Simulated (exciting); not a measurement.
**Nb2O5: the Nb L₃ edge from the Bethe–Salpeter equation**

Wanted: the near-edge spectrum and the bound core excitons at the Nb L₃ edge of Nb2O5.

Method: X-ray absorption, core-level Bethe-Salpeter equation, exchange and statically screened direct term, Tamm-Dancoff, all-electron LAPW+lo LDA, in exciting sodium.

**1. Set-up**

It takes space group C2/m (No. 12, monoclinic). The conventional cell has a = 13.007 Å, b = 3.859 Å, c = 4.019 Å, α = 90.00°, β = 90.84°, γ = 90.00°. Nb has 6 O at 1.80 to 2.22 Å nearest. O has 3 Nb at 2.01 to 2.21 Å nearest. Nearest to O lie 2 Nb at 1.92 Å. O has 2 Nb at 1.80 to 2.22 Å nearest. Farther neighbours and most contacts between anions are not listed.

Structure file:

```cif
data_structure
_symmetry_space_group_name_H-M 'P 1'
_symmetry_Int_Tables_number 1
_cell_length_a 6.7839
_cell_length_b 6.7839
_cell_length_c 4.0186
_cell_angle_alpha 90.804
_cell_angle_beta 90.804
_cell_angle_gamma 33.047
_cell_volume 100.84
loop_
_atom_site_label
_atom_site_type_symbol
_atom_site_fract_x
_atom_site_fract_y
_atom_site_fract_z
_atom_site_occupancy
Nb1 Nb 0.14652 0.14652 0.06806 1
Nb2 Nb 0.85348 0.85348 0.93194 1
O3 O 0.31490 0.31490 0.99457 1
O4 O 0.68510 0.68510 0.00543 1
O5 O 0.00000 0.00000 0.00000 1
O6 O 0.14904 0.14904 0.51563 1
O7 O 0.85096 0.85096 0.48437 1
```

Differences between curves are given as r.m.s. difference over r.m.s. height.

**2. The self-consistent potential**

The species files are the program's own, with muffin-tin radii set in the input.

Input file input.xml:

```
<input>
  <title>Nb2O5</title>
  <structure speciespath="." autormt="false" epslat="1.0e-5">
    <crystal>
      <basevect>12.2902925614 -3.6460605360 0.0000000000</basevect>
      <basevect>12.2902925614 3.6460605360 0.0000000000</basevect>
      <basevect>-0.1111951142 0.0000000000 7.5932726273</basevect>
    </crystal>
    <species speciesfile="Nb.xml" rmt="1.911">
      <atom coord="0.1465210200 0.1465210200 0.0680607200"/>
      <atom coord="0.8534789800 0.8534789800 0.9319392800"/>
    </species>
    <species speciesfile="O.xml" rmt="1.386">
      <atom coord="0.3148983800 0.3148983800 0.9945679700"/>
      <atom coord="0.6851016200 0.6851016200 0.0054320300"/>
      <atom coord="0.0000000000 0.0000000000 0.0000000000"/>
      <atom coord="0.1490380000 0.1490380000 0.5156265500"/>
      <atom coord="0.8509620000 0.8509620000 0.4843734500"/>
    </species>
  </structure>
  <groundstate do="fromscratch" xctype="LDA_PW" ngridk="4 4 3" rgkmax="6.5" gmaxvr="14" nempty="8" swidth="0.001" maxscl="100" epsengy="1e-5"/>
</input>
```

Launch:

```sh
OMP_NUM_THREADS=1 mpirun -n 4 exciting
```

Numbers of over 12 decimals in the logs are rounded to 6 here.

Log:

```text
EXCITING SODIUM started
********************************************************************************
* Ground-state run starting from atomic densities                              *
********************************************************************************
+ Starting initialization                                                      +
[... lattice and species ...]
 Spin treatment                             :    spin-unpolarised
 Number of Bravais lattice symmetries       :       4
[...]
valence-band maximum at   10      0.5000  0.0000  0.3333
     conduction-band minimum at    7      0.5000  0.5000  0.0000
+ Self-consistent loop stopped                                                 +
 STATE.OUT is written
********************************************************************************
* Groundstate module stopped                                                   *
********************************************************************************
 Total time spent (seconds)                 :       251.94
| EXCITING SODIUM stopped                                                      =
[key lines of the parts left out:]
Total energy                               :     -8007.25157084
Fermi energy                               :         0.16933368
```

Elapsed: 4.2 min, on 4 MPI ranks of Arm Neoverse V2, shared host.

The mesh shows a gap of 2.33 eV. Core levels (Dirac, from the valence top):

| atom | level | energy (eV) |
| --- | --- | --- |
| Nb | 2s1/2 | -2622.6 |
| Nb | 2p1/2 | -2408.3 |
| Nb | 2p3/2 | -2312.7 |
| Nb | 3s1/2 | -433.9 |
| Nb | 3p1/2 | -353.2 |
| Nb | 3p3/2 | -337.7 |
| Nb | 3d3/2 | -194.6 |
| Nb | 3d5/2 | -191.7 |
| O | 1s1/2 | -500.5 |

**3. A richer basis for the empty states**

Each species file gets more local orbitals, built from u and its energy derivative at 0.15 Ha and u at 0.9 Ha.

input.xml is that of step 2.

Input file SPECIES.xml, added lines:

```
<lo l="L">  <!-- L = 0, 1, 2 -->
  <wf matchingOrder="0" trialEnergy="0.1500" searchE="false"/>
  <wf matchingOrder="1" trialEnergy="0.1500" searchE="false"/>
  <wf matchingOrder="0" trialEnergy="0.9000" searchE="false"/>
</lo>
```

Launch:

```sh
OMP_NUM_THREADS=1 mpirun -n 4 exciting
```

Log:

```text
EXCITING SODIUM started
********************************************************************************
* Ground-state run starting from atomic densities                              *
********************************************************************************
+ Starting initialization                                                      +
[... lattice and species ...]
 Spin treatment                             :    spin-unpolarised
 Number of Bravais lattice symmetries       :       4
[...]
valence-band maximum at   10      0.5000  0.0000  0.3333
     conduction-band minimum at    7      0.5000  0.5000  0.0000
+ Self-consistent loop stopped                                                 +
 STATE.OUT is written
********************************************************************************
* Groundstate module stopped                                                   *
********************************************************************************
 Total time spent (seconds)                 :       267.38
| EXCITING SODIUM stopped                                                      =
[key lines of the parts left out:]
Total energy                               :     -8007.25440952
Fermi energy                               :         0.16966578
```

Run time: 4.5 min. Hardware: 4 MPI ranks.

Against the first ground state the total energy moves by -11 meV an atom and the gap by 0.00 eV.

**4. Screening, kernels and BSE for Nb atom 1**

The absorber has 1 O at 1.80 Å, 1 O at 1.92 Å, 2 O at 2.01 Å and 2 O at 2.21 Å (distorted octahedral, site symmetry m).

Changes to input.xml since step 3:

```diff
@@ -20,3 +20,19 @@
   </structure>
-  <groundstate do="fromscratch" xctype="LDA_PW" ngridk="4 4 3" rgkmax="6.5" gmaxvr="14" nempty="8" swidth="0.001" maxscl="100" epsengy="1e-5"/>
+  <groundstate do="skip" xctype="LDA_PW" ngridk="4 4 3" rgkmax="6.5" gmaxvr="14" nempty="8" swidth="0.001" maxscl="100" epsengy="1e-5"/>
+  <xs xstype="BSE" ngridk="3 3 3" ngridq="3 3 3" vkloff="0.097 0.273 0.493" rgkmax="6.5" nempty="49" gqmax="3" lmaxapwwf="5" lmaxemat="3" broad="0.03050" tevout="true">
+    <energywindow intv="84.633 86.250" points="439"/>
+    <screening screentype="full" nempty="75"/>
+    <BSE xas="true" xasspecies="1" xasatom="1" xasedge="L3" bsetype="singlet" nstlxas="1 45"/>
+    <qpointset>
+      <qpoint>0 0 0</qpoint>
+    </qpointset>
+    <plan>
+      <doonly task="xsgeneigvec"/>
+      <doonly task="writepmatxs"/>
+      <doonly task="scrgeneigvec"/>
+      <doonly task="scrwritepmat"/>
+      <doonly task="screen"/>
+      <doonly task="scrcoulint"/>
+    </plan>
+  </xs>
 </input>
```

Input file input.xml for the exchange start (cutoff and plan only):

```
  gqmax="2"
  <plan>
    <doonly task="exccoulint"/>
  </plan>
```

Input file input.xml for the last start (plan only):

```
  <plan>
    <doonly task="bse"/>
  </plan>
```

Launch:

```sh
OMP_NUM_THREADS=1 mpirun -n 4 exciting
OMP_NUM_THREADS=1 mpirun -n 4 exciting
OMP_NUM_THREADS=4 exciting
```

Log:

```text
| EXCITING SODIUM started for task xsgeneigvec ( 301)                          =
One-shot GS runs for BSE calculations
One-shot GS runs for k+qmt/2 grids
Info(xsgeneigvec): Generating eigenvectors for Q-point      1
Info(xsgeneigvec): Generation of eigenvectors finished
| EXCITING SODIUM started for task writepmatxs ( 320)                          =
Info(writepmatxs): Momentum matrix elements finished
| EXCITING SODIUM started for task scrgeneigvec ( 401)                         =
One-shot GS runs for BSE calculations
One-shot GS runs for k+qmt/2 grids
[...]
Info(setup_bse_block): Setting up RR part of hamiltonian
Info(setup_bse_block): Singlet spin state
Info(bse): Diagonalizing RR Hamiltonian (TDA)
Info(bse): Invoking Lapack routine ZHEEVR
      4860 eigen solutions found in the interval:
         i1=       1 i2=    4860
Info(bse): Writing excition energies and oscillator strengths to text file.
Info(makespectrum_dist): Making spectrum using formula for coupling with time reversed AR basis.
Info(makespectrum_dist): Using formalism for vanishing momentum transfer.
Info(writederived): Writing quantities derived from the macroscopic dielectric function.
Info(bselauncher): Spectrum finished for iqmt=  1
Info(bselauncher): All done for BSE type singlet
```

It took 22 min on 4 MPI ranks.

Wall time by task: xsgeneigvec 23 s, writepmatxs 7.1 s, scrgeneigvec 57 s, scrwritepmat 5.7 s, screen 5.6 min, scrcoulint 6.3 min, exccoulint 7.4 min, bse 42 s.

The Nb L₃ spectrum of Nb atom 1 (energy from the Kohn–Sham onset, core level to the lowest empty state found on the meshes used, 2314.97 eV; the ground-state mesh sets it, and the shifted mesh has its lowest transition 0.46 eV above it; Im ε scaled to the maximum of the singlet run; cut below the end of the band set):

| E (eV) | isotropic | ε ∥ x | ε ∥ y | ε ∥ z |
| --- | --- | --- | --- | --- |
| -9.0 | 0.02 | 0.02 | 0.02 | 0.02 |
| -8.5 | 0.03 | 0.03 | 0.03 | 0.02 |
| -8.0 | 0.03 | 0.03 | 0.03 | 0.03 |
| -7.5 | 0.04 | 0.04 | 0.04 | 0.03 |
| -7.0 | 0.04 | 0.04 | 0.04 | 0.04 |
| -6.5 | 0.05 | 0.05 | 0.05 | 0.05 |
| -6.0 | 0.06 | 0.07 | 0.07 | 0.06 |
| -5.5 | 0.08 | 0.09 | 0.09 | 0.07 |
| -5.0 | 0.11 | 0.12 | 0.12 | 0.09 |
| -4.5 | 0.16 | 0.17 | 0.17 | 0.13 |
| -4.0 | 0.24 | 0.26 | 0.27 | 0.19 |
| -3.5 | 0.40 | 0.44 | 0.45 | 0.30 |
| -3.0 | 0.67 | 0.75 | 0.76 | 0.51 |
| -2.5 | 0.95 | 0.98 | 0.99 | 0.87 |
| -2.0 | 0.96 | 0.91 | 0.92 | 1.03 |
| -1.5 | 0.71 | 0.69 | 0.70 | 0.73 |
| -1.0 | 0.59 | 0.62 | 0.63 | 0.50 |
| -0.5 | 0.59 | 0.67 | 0.66 | 0.45 |
| 0.0 | 0.57 | 0.64 | 0.58 | 0.51 |
| 0.5 | 0.55 | 0.56 | 0.47 | 0.61 |
| 1.0 | 0.51 | 0.45 | 0.41 | 0.68 |
| 1.5 | 0.43 | 0.32 | 0.37 | 0.60 |
| 2.0 | 0.32 | 0.23 | 0.29 | 0.43 |
| 2.5 | 0.22 | 0.17 | 0.22 | 0.28 |
| 3.0 | 0.16 | 0.14 | 0.16 | 0.19 |
| 3.5 | 0.13 | 0.12 | 0.13 | 0.14 |
| 4.0 | 0.11 | 0.11 | 0.10 | 0.11 |
| 4.5 | 0.09 | 0.10 | 0.08 | 0.09 |
| 5.0 | 0.08 | 0.08 | 0.07 | 0.08 |
| 5.5 | 0.07 | 0.07 | 0.06 | 0.07 |
| 6.0 | 0.06 | 0.06 | 0.06 | 0.07 |
| 6.5 | 0.06 | 0.05 | 0.05 | 0.07 |
| 7.0 | 0.06 | 0.05 | 0.05 | 0.07 |
| 7.5 | 0.05 | 0.05 | 0.05 | 0.06 |
| 8.0 | 0.05 | 0.05 | 0.05 | 0.05 |
| 8.5 | 0.05 | 0.05 | 0.05 | 0.05 |
| 9.0 | 0.06 | 0.06 | 0.06 | 0.05 |
| 9.5 | 0.06 | 0.06 | 0.06 | 0.05 |
| 10.0 | 0.06 | 0.06 | 0.06 | 0.05 |
| 10.5 | 0.06 | 0.06 | 0.06 | 0.05 |
| 11.0 | 0.06 | 0.07 | 0.06 | 0.06 |
| 11.5 | 0.06 | 0.07 | 0.06 | 0.06 |
| 12.0 | 0.07 | 0.07 | 0.06 | 0.06 |
| 12.5 | 0.07 | 0.08 | 0.07 | 0.07 |
| 13.0 | 0.08 | 0.08 | 0.07 | 0.07 |
| 13.5 | 0.08 | 0.08 | 0.08 | 0.08 |
| 14.0 | 0.08 | 0.08 | 0.08 | 0.08 |
| 14.5 | 0.08 | 0.08 | 0.08 | 0.08 |
| 15.0 | 0.08 | 0.08 | 0.08 | 0.08 |
| 15.5 | 0.08 | 0.08 | 0.08 | 0.08 |
| 16.0 | 0.08 | 0.08 | 0.08 | 0.08 |
| 16.5 | 0.08 | 0.08 | 0.08 | 0.07 |
| 17.0 | 0.08 | 0.08 | 0.08 | 0.07 |
| 17.5 | 0.08 | 0.08 | 0.08 | 0.07 |
| 18.0 | 0.08 | 0.08 | 0.08 | 0.07 |
| 18.5 | 0.07 | 0.07 | 0.08 | 0.07 |
| 19.0 | 0.07 | 0.07 | 0.07 | 0.07 |
| 19.5 | 0.07 | 0.07 | 0.07 | 0.07 |
| 20.0 | 0.07 | 0.07 | 0.07 | 0.07 |
| 20.5 | 0.07 | 0.07 | 0.07 | 0.07 |
| 21.0 | 0.07 | 0.07 | 0.07 | 0.07 |
| 21.5 | 0.07 | 0.07 | 0.06 | 0.07 |
| 22.0 | 0.06 | 0.06 | 0.06 | 0.06 |
| 22.5 | 0.06 | 0.06 | 0.05 | 0.06 |
| 23.0 | 0.05 | 0.06 | 0.05 | 0.05 |
| 23.5 | 0.05 | 0.05 | 0.04 | 0.05 |
| 24.0 | 0.05 | 0.05 | 0.04 | 0.05 |

Maxima (height): -2.3 eV (1.00).

The Hamiltonian has 4860 rows. The lowest groups of eigenvalues and the brightest ones, on the scale above (the program counts from the shifted mesh's onset, 0.46 eV higher). Core spinors bring spin-forbidden partners, so dark means forbidden by spin or by symmetry, and the shifted mesh splits states that symmetry would keep together:

| energy (eV) | states within 10 meV | relative strength |
| --- | --- | --- |
| -2.704 | 2 | 0.74 |
| -2.690 | 2 | 0.28 |
| -2.131 | 2 | 1.00 |
| -2.120 | 4 | 0.64 |
| -2.100 | 2 | 0.32 |
| -0.547 | 4 | 0.64 |
| 0.924 | 4 | 0.14 |

**5. Independent particles**

Changes to input.xml since step 4:

```diff
@@ -24,3 +24,3 @@
     <screening screentype="full" nempty="75"/>
-    <BSE xas="true" xasspecies="1" xasatom="1" xasedge="L3" bsetype="singlet" nstlxas="1 45"/>
+    <BSE xas="true" xasspecies="1" xasatom="1" xasedge="L3" bsetype="IP" nstlxas="1 45"/>
     <qpointset>
@@ -29,8 +29,3 @@
     <plan>
-      <doonly task="xsgeneigvec"/>
-      <doonly task="writepmatxs"/>
-      <doonly task="scrgeneigvec"/>
-      <doonly task="scrwritepmat"/>
-      <doonly task="screen"/>
-      <doonly task="scrcoulint"/>
+      <doonly task="bse"/>
     </plan>
```

Launch:

```sh
OMP_NUM_THREADS=4 exciting
```

Log:

```text
| EXCITING SODIUM started for task bse ( 445)                                  =
Info(bselauncher): Init time:    0.801209
Info(bselauncher): Setting up and diagonalizing BSE Hamiltonian.
Info(bselauncher): Using momentum transfer vectors from list :   1 to  1
Info(bselauncher): Distributing qmt-points over   1 processes.
Info(bselauncher): BSE type: IP
Info(bselauncher): Momentum transfer list index: iqmt=  1
Info(bselauncher): Momentum transfer: vqmtl=   0.000   0.000   0.000
Info(bse): Inspecting occupations...
Info(setranges_modxs): Number of non-reduced k-points:       27
[...]
highest unoccupied state:  73
  Opening gap with a scissor of:      0.000/H      0.000/eV
Info(select_transitions): Number of participating transitions:    4860
Info(bse): Selecting transitions...
Info(bse):bsegap (eV):  2315.437437
Info(bse): IP requested, nothing much to do
Info(bse): Writing excition energies and oscillator strengths to text file.
Info(makespectrum_dist): Making spectrum using formula for coupling with time reversed AR basis.
Info(makespectrum_dist): Using formalism for vanishing momentum transfer.
Info(writederived): Writing quantities derived from the macroscopic dielectric function.
Info(bselauncher): Spectrum finished for iqmt=  1
Info(bselauncher): All done for BSE type IP
```

Run time: 1.5 s. Hardware: 4 threads.

Maxima (height): 2.4 eV (0.65), 5.2 eV (0.46) and 22.0 eV (0.11). The spectrum differs from the singlet run by 95 % r.m.s. Moving the earlier curve by +4.3 eV leaves 25 %. The highest maximum lies at 2.4 eV (0.65), against -2.3 eV (1.00).

**6. Exchange alone**

Changes to input.xml since step 5:

```diff
@@ -24,3 +24,3 @@
     <screening screentype="full" nempty="75"/>
-    <BSE xas="true" xasspecies="1" xasatom="1" xasedge="L3" bsetype="IP" nstlxas="1 45"/>
+    <BSE xas="true" xasspecies="1" xasatom="1" xasedge="L3" bsetype="RPA" nstlxas="1 45"/>
     <qpointset>
```

Launch:

```sh
OMP_NUM_THREADS=4 exciting
```

Log:

```text
| EXCITING SODIUM started for task bse ( 445)                                  =
Info(bselauncher): Init time:    0.805591
Info(bselauncher): Setting up and diagonalizing BSE Hamiltonian.
Info(bselauncher): Using momentum transfer vectors from list :   1 to  1
Info(bselauncher): Distributing qmt-points over   1 processes.
Info(bselauncher): BSE type: RPA
Info(bselauncher): Momentum transfer list index: iqmt=  1
Info(bselauncher): Momentum transfer: vqmtl=   0.000   0.000   0.000
Info(bse): Inspecting occupations...
Info(setranges_modxs): Number of non-reduced k-points:       27
[...]
Info(setup_bse_block): Setting up RR part of hamiltonian
Info(setup_bse_block): Using RPA approximation
Info(bse): Diagonalizing RR Hamiltonian (TDA)
Info(bse): Invoking Lapack routine ZHEEVR
      4860 eigen solutions found in the interval:
         i1=       1 i2=    4860
Info(bse): Writing excition energies and oscillator strengths to text file.
Info(makespectrum_dist): Making spectrum using formula for coupling with time reversed AR basis.
Info(makespectrum_dist): Using formalism for vanishing momentum transfer.
Info(writederived): Writing quantities derived from the macroscopic dielectric function.
Info(bselauncher): Spectrum finished for iqmt=  1
Info(bselauncher): All done for BSE type RPA
```

Wall time 44 s (4 threads).

Maxima (height): 2.4 eV (0.65), 5.2 eV (0.46) and 22.0 eV (0.11). The spectrum is that of the independent-particle run within 1 %.

**7. A changed run**

In this try the input is made faulty on purpose, to show what that does.

Changes to input.xml since step 6:

```diff
@@ -21,6 +21,6 @@
   <groundstate do="skip" xctype="LDA_PW" ngridk="4 4 3" rgkmax="6.5" gmaxvr="14" nempty="8" swidth="0.001" maxscl="100" epsengy="1e-5"/>
-  <xs xstype="BSE" ngridk="3 3 3" ngridq="3 3 3" vkloff="0.097 0.273 0.493" rgkmax="6.5" nempty="49" gqmax="3" lmaxapwwf="5" lmaxemat="3" broad="0.03050" tevout="true">
+  <xs xstype="BSE" ngridk="3 3 3" ngridq="3 3 3" vkloff="0.097 0.273 0.493" rgkmax="6.5" nempty="7" gqmax="3" lmaxapwwf="5" lmaxemat="3" broad="0.03050" tevout="true">
     <energywindow intv="84.633 86.250" points="439"/>
     <screening screentype="full" nempty="75"/>
-    <BSE xas="true" xasspecies="1" xasatom="1" xasedge="L3" bsetype="RPA" nstlxas="1 45"/>
+    <BSE xas="true" xasspecies="1" xasatom="1" xasedge="L3" bsetype="singlet" nstlxas="1 3"/>
     <qpointset>
@@ -29,3 +29,4 @@
     <plan>
-      <doonly task="bse"/>
+      <doonly task="writepmatxs"/>
+      <doonly task="scrcoulint"/>
     </plan>
```

Input file input.xml for the exchange start (cutoff and plan only):

```
  gqmax="2"
  <plan>
    <doonly task="exccoulint"/>
  </plan>
```

Input file input.xml for the last start (plan only):

```
  <plan>
    <doonly task="bse"/>
  </plan>
```

Launch:

```sh
OMP_NUM_THREADS=1 mpirun -n 4 exciting
OMP_NUM_THREADS=1 mpirun -n 4 exciting
OMP_NUM_THREADS=4 exciting
```

Log:

```text
| EXCITING SODIUM started for task writepmatxs ( 320)                          =
Info(writepmatxs): Momentum matrix elements finished
| EXCITING SODIUM started for task scrcoulint ( 440)                           =
Info(scrcoulintlauncher): Setting up screened Coulomb interaction matrix W.
Info(scrcoulintlauncher): Using momentum transfer vectors from list :   1 to  1
Info(scrcoulintlauncher): Calculating screened Coulomb interaction matrix W
Info(scrcoulintlauncher): Momentum transfer list index: iqmt=  1
[...]
Info(setup_bse_block): Setting up RR part of hamiltonian
Info(setup_bse_block): Singlet spin state
Info(bse): Diagonalizing RR Hamiltonian (TDA)
Info(bse): Invoking Lapack routine ZHEEVR
       324 eigen solutions found in the interval:
         i1=       1 i2=     324
Info(bse): Writing excition energies and oscillator strengths to text file.
Info(makespectrum_dist): Making spectrum using formula for coupling with time reversed AR basis.
Info(makespectrum_dist): Using formalism for vanishing momentum transfer.
Info(writederived): Writing quantities derived from the macroscopic dielectric function.
Info(bselauncher): Spectrum finished for iqmt=  1
Info(bselauncher): All done for BSE type singlet
```

Wall time 1.8 min (4 MPI ranks).

Wall time by task: writepmatxs 6 s, scrcoulint 63 s, exccoulint 33 s, bse 0.94 s.

The input has a fault: far too few conduction bands in the BSE. The spectrum differs from the singlet run by 74 % r.m.s. The highest maximum lies at -1.0 eV (0.31), against -2.3 eV (1.00). The first bright state moves from -2.70 to -1.84 eV. Transitions to the missing bands are absent and can't mix into the lines that are left.

| E (eV) | first run | this run |
| --- | --- | --- |
| -8.0 | 0.03 | 0.01 |
| -7.0 | 0.04 | 0.01 |
| -6.0 | 0.06 | 0.01 |
| -5.0 | 0.11 | 0.02 |
| -4.0 | 0.24 | 0.04 |
| -3.0 | 0.67 | 0.10 |
| -2.0 | 0.96 | 0.26 |
| -1.0 | 0.59 | 0.31 |
| 0.0 | 0.57 | 0.19 |
| 1.0 | 0.51 | 0.10 |
| 2.0 | 0.32 | 0.05 |
| 3.0 | 0.16 | 0.03 |
| 4.0 | 0.11 | 0.02 |
| 5.0 | 0.08 | 0.01 |
| 6.0 | 0.06 | 0.01 |
| 7.0 | 0.06 | 0.01 |
| 8.0 | 0.05 | 0.00 |
| 9.0 | 0.06 | 0.00 |
| 10.0 | 0.06 | 0.00 |
| 11.0 | 0.06 | 0.00 |
| 12.0 | 0.07 | 0.00 |
| 13.0 | 0.08 | 0.00 |
| 14.0 | 0.08 | 0.00 |
| 15.0 | 0.08 | 0.00 |
| 16.0 | 0.08 | 0.00 |
| 17.0 | 0.08 | 0.00 |
| 18.0 | 0.08 | 0.00 |
| 19.0 | 0.07 | 0.00 |
| 20.0 | 0.07 | 0.00 |
| 21.0 | 0.07 | 0.00 |
| 22.0 | 0.06 | 0.00 |
| 23.0 | 0.05 | 0.00 |
| 24.0 | 0.05 | 0.00 |

(Continued in part 2 of 2.)

[Banner, clock and machine lines of the logs are left out without a mark of their own.]

[Logs are printed without paths, hosts, clocks, repeated set-up lines and the standing remarks that a program may print on its own settings, such as how far it seeks lower states.]

[Hosts, paths, dates, database ids (printed as entryN), source tags and the programs' standing remarks are cut or masked in the printed files.]
